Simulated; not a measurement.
# ESR parameters of FeH4Cl2O2

Wanted: g, the zero-field splitting and the hyperfine couplings of FeH4Cl2O2.

Calculated with an electronic-structure code; DFT, PBE+U, plane-wave PAW, PAW set soft_2, collinear spin, scalar-relativistic.

In doubt: on Fe and Co compounds r2SCAN can change the orbital order between nearby geometries, unless the shell is half filled (in some of the runs), which bears on forces and vibrations.

**1. Set-up**

The structure is monoclinic, space group C2/m (No. 12). The conventional cell has a = 7.250 Å, b = 8.400 Å, c = 3.600 Å, α = 90.00°, β = 98.20°, γ = 90.00°. Fe has 2 O at 2.03 Å and 4 Cl at 2.46 to 2.50 Å nearest. Cl has 2 H at 2.26 Å and 2 Fe at 2.46 to 2.50 Å nearest. Nearest to O lie 2 H at 0.90 Å and 1 Fe at 2.03 Å. Nearest to H lie 1 O at 0.90 Å. Farther neighbours and most contacts between anions are not listed.

The structure is an entry of the Crystallography Open Database.

The primitive cell that is run holds one Fe ion, whose images are parallel to it.

**2. Ground state and spin-orbit pass**

One collinear run gives the spin density, also at the nuclei; a second pass then couples the two spin channels by spin-orbit coupling for several directions of the moment, which gives orbital moments and direction energies. U = 4 eV on Fe is meant to offset the tendency of semilocal functionals to spread the spin.

input.yaml

```yaml
crystal:
  lattice:
    - [3.625, -4.2, 0.0]
    - [3.625, 4.2, 0.0]
    - [-0.5134641613, 0.0, 3.5631944313]
  atoms:
    - { symbol: Fe, position: [0.0, 0.0, 0.0], spin: 4.0 }
    - { symbol: Cl, position: [0.7619, 0.7619, 0.4396] }
    - { symbol: Cl, position: [0.2381, 0.2381, 0.5604] }
    - { symbol: O, position: [0.2419, 0.7581, 0.0] }
    - { symbol: O, position: [0.7581, 0.2419, 0.0] }
    - { symbol: H, position: [0.3866, 0.7704, 0.1442] }
    - { symbol: H, position: [0.2296, 0.6134, 0.8558] }
    - { symbol: H, position: [0.6134, 0.2296, 0.8558] }
    - { symbol: H, position: [0.7704, 0.3866, 0.1442] }
magnetization:
  spin_polarized: true
kpoints:
  mp_grid: { grid: [4, 4, 5] }
scf:
  lower_state_search: "off"
  occupations: { method: fermi_dirac, width: 0.01 }
hamiltonian:
  xc: pbe
  hubbard: [{ species: Fe, l: d, u_eff: 4 }]
output:
  efg:
    contact_densities: true
    quadrupole_moments_barn: { Cl: -0.08112, O: -0.02558, H: 0.00285783 }
  forces: true
  eigenstates:
    nscf_kmesh: { grid: [4, 4, 5] }
    top_band: c57
    magnetocrystalline_anisotropy:
      directions:
# [... lines on directions and stored grids left out ...]
```

Run with:

```
dft run input.yaml --threads 2 --pin off --max-ram 5120MiB --backend cpu --events-out ev --progress --plain --runs-dir out
```

Numbers of over 12 decimals in the logs are rounded to 6 here.

Log:

```text
[...]
Engine: dft, x86_64-unknown-linux-gnu
Pseudopotentials: kind: paw
Pseudopotential: Fe, paw, valence charge 16, recommended cutoff 420 eV (normal), Fe.paw
Pseudopotential: Cl, paw, valence charge 7, recommended cutoff 420 eV (normal), Cl.paw
Pseudopotential: O, paw, valence charge 6, recommended cutoff 420 eV (normal), O.paw
Pseudopotential: H, paw, valence charge 1, recommended cutoff 420 eV (normal), H.paw
Functional definition: PBE
  parameter kappa = 0.804
  parameter beta = 0.066725
  exchange = pbe_x(kappa = kappa, mu = beta*pi^2/3)
  correlation = pbe_c(beta = beta)
Crystal: 9 atoms, lattice volume = 108.499 Å³
Basis set: ecut = 420 eV, 2109 PW (Γ), exchange–correlation on 80×80×50 points (8 copies of the dense FFT grid, shifted against one another)
Bands: 34, of which v1, the nominal top of the filled ones, is band 23 counted from 1 (22 counted from 0)
Symmetry: 4 space group operations
Space group: C2/m (ITA 12), of the structure as read, at distance tolerance 4.8e-5 Å
Magnetic group: BNS 12.58 (UNI 65), of the structure as read, at distance tolerance 4.8e-5 Å
k-points: 27 of 80
Non-local potential: Fe, projectors of the file, l = 0: 3, l = 1: 2, l = 2: 3, l = 3: 1
Non-local potential: Cl, projectors of the file, l = 0: 2, l = 1: 2, l = 2: 2
Non-local potential: O, projectors of the file, l = 0: 2, l = 1: 2, l = 2: 1
Non-local potential: H, projectors of the file, l = 0: 2, l = 1: 1
PAW form: soft (Blöchl's): semilocal exchange-correlation on the pseudo side does not see the compensation charge
PAW one-centre angular grid: Fe, 590 points (default); XC on 64 Gauss nodes
PAW one-centre angular grid: Cl, 110 points (default); XC on 64 Gauss nodes
PAW one-centre angular grid: O, 110 points (default); XC on 64 Gauss nodes
PAW one-centre angular grid: H, 110 points (default); XC on 64 Gauss nodes
Initial density: superposition of atomic densities (chi_scale 0.1, normalization cell, long waves kept (reshape's long-wave potential 0.14 eV rms))
Starting moments: Σ|m| = 4 μB on 1 of 9 sites
Initial wavefunctions: pseudopotential atomic-orbital guess
Functional: x = pbe(κ = 0.804, μ = 0.219515), c = pbe(β = 0.066725)
SCF iter   1: F=—  HF=-7857.428661 eV  |F-HF|=—  |Δ(HF+E_count)|=         —  Δρ=3.38e-1 (↑8.47e-2 ↓3.38e-1)  dr2=2.24e2  dr2_m=1.81e1  M=0.390 μB ∫|m|=0.415 μB  β_m=0.30  ethr=3.10e-3  ⟨swp⟩=6.2  Hψ=8555  notcnv=0
preconditioner: auto → Kerker (q_TF=auto, 2.365 Å⁻¹)  [metal: Δε(μ)=0.009 eV  Ē_g=15.717 eV  σ=0.010 eV  W_gap=0.20  n_scr=28 (ndim 8)  ℏωp=22.0 eV  f_vac=0.004  D(μ)=7.24/eV (n_scr^D=76)]
spin=Collinear: Kerker preconditioning applied to the charge; magnetization (m = ρ↑ − ρ↓) channel mixes plain (no charge-response kernel on spin).
SCF iter   2: F=—  HF=-7841.750091 eV  |F-HF|=—  |Δ(HF+E_count)|=    1.57e1  Δρ=6.66e-2 (↑6.66e-2 ↓6.60e-2)  dr2=1.10e1  dr2_m=1.40e-1  M=4.000 μB ∫|m|=4.029 μB  β_m=0.30  ethr=3.10e-3  ⟨swp⟩=4.0  Hψ=5776  notcnv=0  defer=221
SCF iter   3: F=—  HF=-7839.306535 eV  |F-HF|=—  |Δ(HF+E_count)|=    2.44e0  Δρ=4.54e-2 (↑3.06e-2 ↓4.54e-2)  dr2=3.89e0  dr2_m=2.60e-1  M=4.000 μB ∫|m|=4.015 μB  β_m=0.30  ethr=3.10e-3  ⟨swp⟩=3.1  Hψ=4047  notcnv=0  defer=281
Mixer restart at iter 3: flushing history
spin-set hold released at iteration 3 (the charge has settled, or the pull on large starting moments outlasts its swing): the magnetisation degrees of freedom join the quasi-Newton model from the next iteration; the mixer history was flushed
SCF iter   4: F=—  HF=-7839.306627 eV  |F-HF|=—  |Δ(HF+E_count)|=   9.16e-5  Δρ=3.31e-2 (↑1.75e-2 ↓3.31e-2)  dr2=2.09e0  dr2_m=1.91e-1  M=4.000 μB ∫|m|=4.013 μB  β_m=0.55  ethr=3.10e-3  ⟨swp⟩=2.1  Hψ=3751  notcnv=0  defer=288
SCF iter   5: F=—  HF=-7839.743642 eV  |F-HF|=—  |Δ(HF+E_count)|=   4.37e-1  Δρ=1.12e-2 (↑8.50e-3 ↓1.12e-2)  dr2=5.32e-1  dr2_m=6.95e-3  M=4.000 μB ∫|m|=4.018 μB  β_m=0.59  ethr=3.10e-3  ⟨swp⟩=2.8  Hψ=3251  notcnv=0  defer=332
SCF iter   6: F=—  HF=-7839.690549 eV  |F-HF|=—  |Δ(HF+E_count)|=   5.31e-2  Δρ=4.75e-3 (↑3.14e-3 ↓4.75e-3)  dr2=1.18e-1  dr2_m=3.34e-3  M=4.000 μB ∫|m|=4.020 μB  β_m=0.79  ethr=1.16e-3  ⟨swp⟩=2.2  Hψ=2822  notcnv=0  defer=332
SCF iter   7: F=—  HF=-7839.701727 eV  |F-HF|=—  |Δ(HF+E_count)|=   1.12e-2  Δρ=1.97e-3 (↑1.57e-3 ↓1.97e-3)  dr2=2.03e-2  dr2_m=4.95e-4  M=4.000 μB ∫|m|=4.019 μB  β_m=0.81  ethr=2.57e-4  ⟨swp⟩=2.4  Hψ=2752  notcnv=0  defer=335
SCF iter   8: F=—  HF=-7839.704097 eV  |F-HF|=—  |Δ(HF+E_count)|=   2.37e-3  Δρ=1.11e-3 (↑8.62e-4 ↓1.11e-3)  dr2=5.25e-3  dr2_m=5.68e-5  M=4.000 μB ∫|m|=4.018 μB  β_m=0.86  ethr=4.40e-5  ⟨swp⟩=2.5  Hψ=3000  notcnv=0  defer=335
SCF iter   9: F=—  HF=-7839.704749 eV  |F-HF|=—  |Δ(HF+E_count)|=   6.52e-4  Δρ=2.84e-4 (↑2.50e-4 ↓2.84e-4)  dr2=2.67e-4  dr2_m=1.53e-5  M=4.000 μB ∫|m|=4.018 μB  β_m=0.88  ethr=1.14e-5  ⟨swp⟩=3.0  Hψ=2925  notcnv=0  defer=335
SCF iter  10: F=—  HF=-7839.704926 eV  |F-HF|=—  |Δ(HF+E_count)|=   1.77e-4  Δρ=9.94e-5 (↑9.94e-5 ↓9.89e-5)  dr2=4.39e-5  dr2_m=3.29e-7  M=4.000 μB ∫|m|=4.018 μB  β_m=0.94  ethr=5.80e-7  ⟨swp⟩=2.1  Hψ=2746  notcnv=0  defer=335
SCF iter  11: F=—  HF=-7839.704958 eV  |F-HF|=—  |Δ(HF+E_count)|=   3.19e-5  Δρ=3.40e-5 (↑3.20e-5 ↓3.40e-5)  dr2=7.18e-6  dr2_m=1.45e-7  M=4.000 μB ∫|m|=4.018 μB  β_m=0.97  ethr=9.55e-8  ⟨swp⟩=2.0  Hψ=2511  notcnv=0  defer=335
SCF iter  12: F=—  HF=-7839.704961 eV  |F-HF|=—  |Δ(HF+E_count)|=   3.11e-6  Δρ=1.30e-5 (↑1.30e-5 ↓1.24e-5)  dr2=1.40e-6  dr2_m=9.80e-9  M=4.000 μB ∫|m|=4.018 μB  β_m=0.98  ethr=1.56e-8  ⟨swp⟩=2.2  Hψ=2408  notcnv=0  defer=335
SCF iter  13: F=—  HF=-7839.704962 eV  |F-HF|=—  |Δ(HF+E_count)|=   2.33e-7  Δρ=7.34e-6 (↑7.34e-6 ↓5.94e-6)  dr2=1.70e-7  dr2_m=4.88e-9  M=4.000 μB ∫|m|=4.018 μB  β_m=0.99  ethr=3.05e-9  ⟨swp⟩=2.6  Hψ=2589  notcnv=0  defer=335
SCF iter  14: F=-7839.704962 eV  HF=-7839.704962 eV  |F-HF|=9.93e-9  |Δ(HF+E_count)|=   1.05e-7  Δρ=3.70e-6 (↑3.70e-6 ↓3.49e-6)  dr2=3.66e-8  dr2_m=1.71e-9  M=4.000 μB ∫|m|=4.018 μB  ethr=2.17e-10  ⟨swp⟩=16.7  Hψ=15107  notcnv=0
SCF 1 converged in 14 iterations: F = -7839.704962 eV  dr2 = 3.66e-8
  greatest PAW one-centre occupation: 1.005 electrons in one spin orbital (limit 2), on the Fe atom at site 0 (counted from 0), in its partial waves of l = 1
NSCF: frozen V_eff on 27 k-points
Magnetocrystalline anisotropy: 0 of 27 k-points coupled
Magnetocrystalline anisotropy: 27 of 27 k-points coupled
SCF converged after 14 iterations
Magnetization: 4.0000 μB (25.0000 up, 21.0000 down)
Absolute magnetization: 4.0182 μB (∫|ρ↑−ρ↓|, with the PAW one-centre terms)
Spin contamination: 0.0054 ħ² per cell (⟨S²⟩ above its minimum at these occupations)
Per-site moments (μB) at R_I (Å): [(3.375241, 0.838183), (0.053115, 0.931002), (0.053115, 0.931002), (0.012109, 0.373155), (0.012109, 0.373155), (0.00130048, 0.373155), (0.00130048, 0.373155), (0.00130048, 0.373155), (0.00130048, 0.373155)]
Free energy (F): -7839.704962 eV
Harris-Foulkes:  -7839.704962 eV  (|F-HF|=9.93e-9)
Internal energy: -7839.704962 eV  (E = F + TS)
E sigma→0 (E₀):  -7839.704962 eV
Fermi energy:    4.645830 eV
[...]
--- Forces (eV/Å), atoms counted from 1 ---
  atom   1  Fe    -0.00000000     0.00000000     0.00000000
  atom   2  Cl    -0.33432037    -0.00000000    -0.06352794
  atom   3  Cl     0.33432037     0.00000000     0.06352794
  atom   4  O      0.00000000     4.22616338    -0.00000000
  atom   5  O     -0.00000000    -4.22616338     0.00000000
  atom   6  H      2.67878615    -2.39854344     2.79782071
  atom   7  H     -2.67878615    -2.39854344    -2.79782071
  atom   8  H     -2.67878615     2.39854344    -2.79782071
  atom   9  H      2.67878615     2.39854344     2.79782071
  max |Σ_I F_I| component: 8.88e-16 eV/Å
--- PAW observables at the nuclei: V_zz in 10²¹ V/m², potentials from the cell's mean, atoms counted from 1 ---
  atom   1  Fe V_zz =   +16.805796   η = 0.0273   by run symmetry: allowed
            electrostatic potential = -3198.028325 V   contact ρ = 100556.447955 e/Å³   contact ρ_s (e/Å³): all electrons -3.899892, valence +4.797632
  atom   2  Cl V_zz =    -4.538360   η = 0.7858   by run symmetry: allowed   C_q = +8.9019 MHz
            electrostatic potential = -1773.277426 V   contact ρ = 24094.016724 e/Å³   contact ρ_s (e/Å³): all electrons +0.814991, valence +0.828503
  atom   3  Cl V_zz =    -4.538360   η = 0.7858   by run symmetry: allowed   C_q = +8.9019 MHz
            electrostatic potential = -1773.277426 V   contact ρ = 24094.016724 e/Å³   contact ρ_s (e/Å³): all electrons +0.814991, valence +0.828503
  atom   4  O  V_zz =   -14.941262   η = 0.4990   by run symmetry: allowed   C_q = +9.2415 MHz
            electrostatic potential = -617.115964 V   contact ρ = 2153.054684 e/Å³   contact ρ_s (e/Å³): all electrons +0.609989, valence +0.639968
  atom   5  O  V_zz =   -14.941262   η = 0.4990   by run symmetry: allowed   C_q = +9.2415 MHz
            electrostatic potential = -617.115964 V   contact ρ = 2153.054684 e/Å³   contact ρ_s (e/Å³): all electrons +0.609989, valence +0.639968
[...]
atom   9  H  V_zz =    +6.430246   η = 0.1065   by run symmetry: allowed   C_q = +0.4443 MHz
            electrostatic potential = -35.517495 V   contact ρ = 3.420676 e/Å³   contact ρ_s (e/Å³): all electrons +0.012124, valence +0.012045
--- Band table (eV; the first three rows and the last of 54) ---
[...]
Occupation matrices written to <dir>
```

The job ended after 40 s (2 threads of AMD EPYC 9R14 (Zen 4), shared host; peak memory 0.73 GiB; 78 s of CPU time).

The cell carries 4.00 μB, S = 2 on each ion. Fe (atom 1) has 2 O + 4 Cl at 2.03 to 2.50 Å round it and 3.38 μB in its sphere.

From the anisotropy table, summed over the spheres:

```csv
direction,energy (meV),orbital moment (μB),on atom 1 (μB)
[1 0 0],0.0000,0.0889,0.0870
[0 1 0],-1.1248,0.0959,0.0986
[0 0 1],-0.2399,0.1081,0.1057
[1 1 0],-0.5627,0.0924,0.0928
[1 0 1],-0.3156,0.1134,0.1106
[0 1 1],-0.6853,0.1020,0.1022
[1 1 1],-0.5926,0.1076,0.1067
```

With g(n) = 2.0023 + L(n)/S, L and S summed over the cell's ions (S = 2), fitted to a symmetric tensor and averaged over the point group, the principal values are:

```csv
g,axis x,axis y,axis z
2.0427,0.88,0.00,-0.48
2.0503,0.00,1.00,0.00
2.0604,0.48,0.00,0.88
```

The direction energies per ion, fitted to a tensor and divided by S(S − 1/2), give D = -2.7 cm⁻¹ (-81 GHz), E = -0.621 cm⁻¹ (-18.6 GHz).

Contact couplings, A_iso = (4μ₀/3h) μB g_N μN ρ_s(0)/2S, with the ion's S:

```csv
atom,nucleus,atoms with this value,A_iso (MHz)
1,⁵⁷Fe,1,-20.9
4,¹⁷O,2,-13.7
2,³⁵Cl,2,13.2
6,¹H,4,2.0
```

The ion's own value rests on core polarisation and comes out too small in this program at this level.

**3. Levels and settings side by side**

No level is known beforehand to be right for these quantities, so the functional, U and numerical settings are varied. All functionals run on PAW datasets made for PBE.

Times are on 2 threads of AMD EPYC 9R14 (Zen 4), shared host.

```csv
run,mesh,time,moment (μB),g₁,g₂,g₃,D (MHz),A_iso ⁵⁷Fe (MHz),A_iso ¹⁷O (MHz)
PBE+U Fe 4 eV,4×4×5,40 s,4.00,2.0427,2.0503,2.0604,-80990,-20.9,-13.7
PBE,4×4×5,39 s,4.00,2.0458,2.0462,2.0794,98464,-21.3,-17.2
r2SCAN,4×4×5,31 s,4.00,2.0206,2.0241,2.0292,-71049,-19.3,-17.6
"PBE+U Fe 4 eV, cutoff 350 eV",4×4×5,37 s,4.00,2.0428,2.0502,2.0606,-80324,-20.9,-13.6
PBEsol+U Fe 4 eV,4×4×5,40 s,4.00,2.0578,2.0591,2.1038,-,-21.6,-13.2
```

**4. Summary of results**

* spin: S = 2 on Fe, 2 O + 4 Cl at 2.03 to 2.50 Å
* g: 2.0427, 2.0503, 2.0604
* D: -2.7 cm⁻¹ (-81 GHz)
* E: -0.621 cm⁻¹ (-18.6 GHz)
* A_iso on Fe, atom 1: -20.9 MHz (⁵⁷Fe)
* A_iso on O, atom 4: -13.7 MHz (¹⁷O)
* A_iso on Cl, atom 2: 13.2 MHz (³⁵Cl)
* A_iso on H, atom 6: 2.0 MHz (¹H)

In words: As a paramagnet of local spins, FeH4Cl2O2 has S = 2 on each ion and g = 2.0427, 2.0503, 2.0604, with D = -2.7 cm⁻¹ (-81 GHz) (PBE+U Fe 4 eV); the run puts the contact coupling on Fe at -21 MHz. The shift is positive: in a shell more than half full the orbital moment adds to the spin. The mean g shift is +0.055 at U = 0 eV and +0.049 at U = 4 eV. The run with cutoff 350 eV moves g by 0.0001. Over the levels the principal g values move by up to 0.0746. Over the levels whose D holds up it spans -2.7 cm⁻¹ (-81 GHz) to +3.28 cm⁻¹ (+98.5 GHz); its main axis isn't the same at all levels. Forces of up to 4.6 eV/Å remain on the given positions, so the site's shape, and with it g and the couplings, may be off. Orbital moments are counted in the atomic spheres alone. The contact coupling of a d ion comes from core polarisation, which the runs underestimate, at times by more than half, by the functional and perhaps by the program's treatment of the core; the orbital part of the hyperfine coupling isn't included. The parallel pattern is a device, not a claim about the crystal's order. In it the couplings also hold the fields sent by neighbouring ions, which cancel in part in other patterns, so they aren't those of a dilute ion. In a concentrated magnet the direction energies also hold anisotropic exchange.

[Logs are printed without paths, hosts, clocks, repeated set-up lines and the standing remarks that a program may print on its own settings, such as how far it seeks lower states.]

[Hosts, paths, dates, database ids (printed as entryN), source tags and the programs' standing remarks are cut or masked in the printed files.]

[A later check with an all-electron program, on Mn²⁺ in one crystal, gave about the same coupling, so for Mn the shortfall against experiment is probably not the program's treatment of the core; other ions were not checked so.]
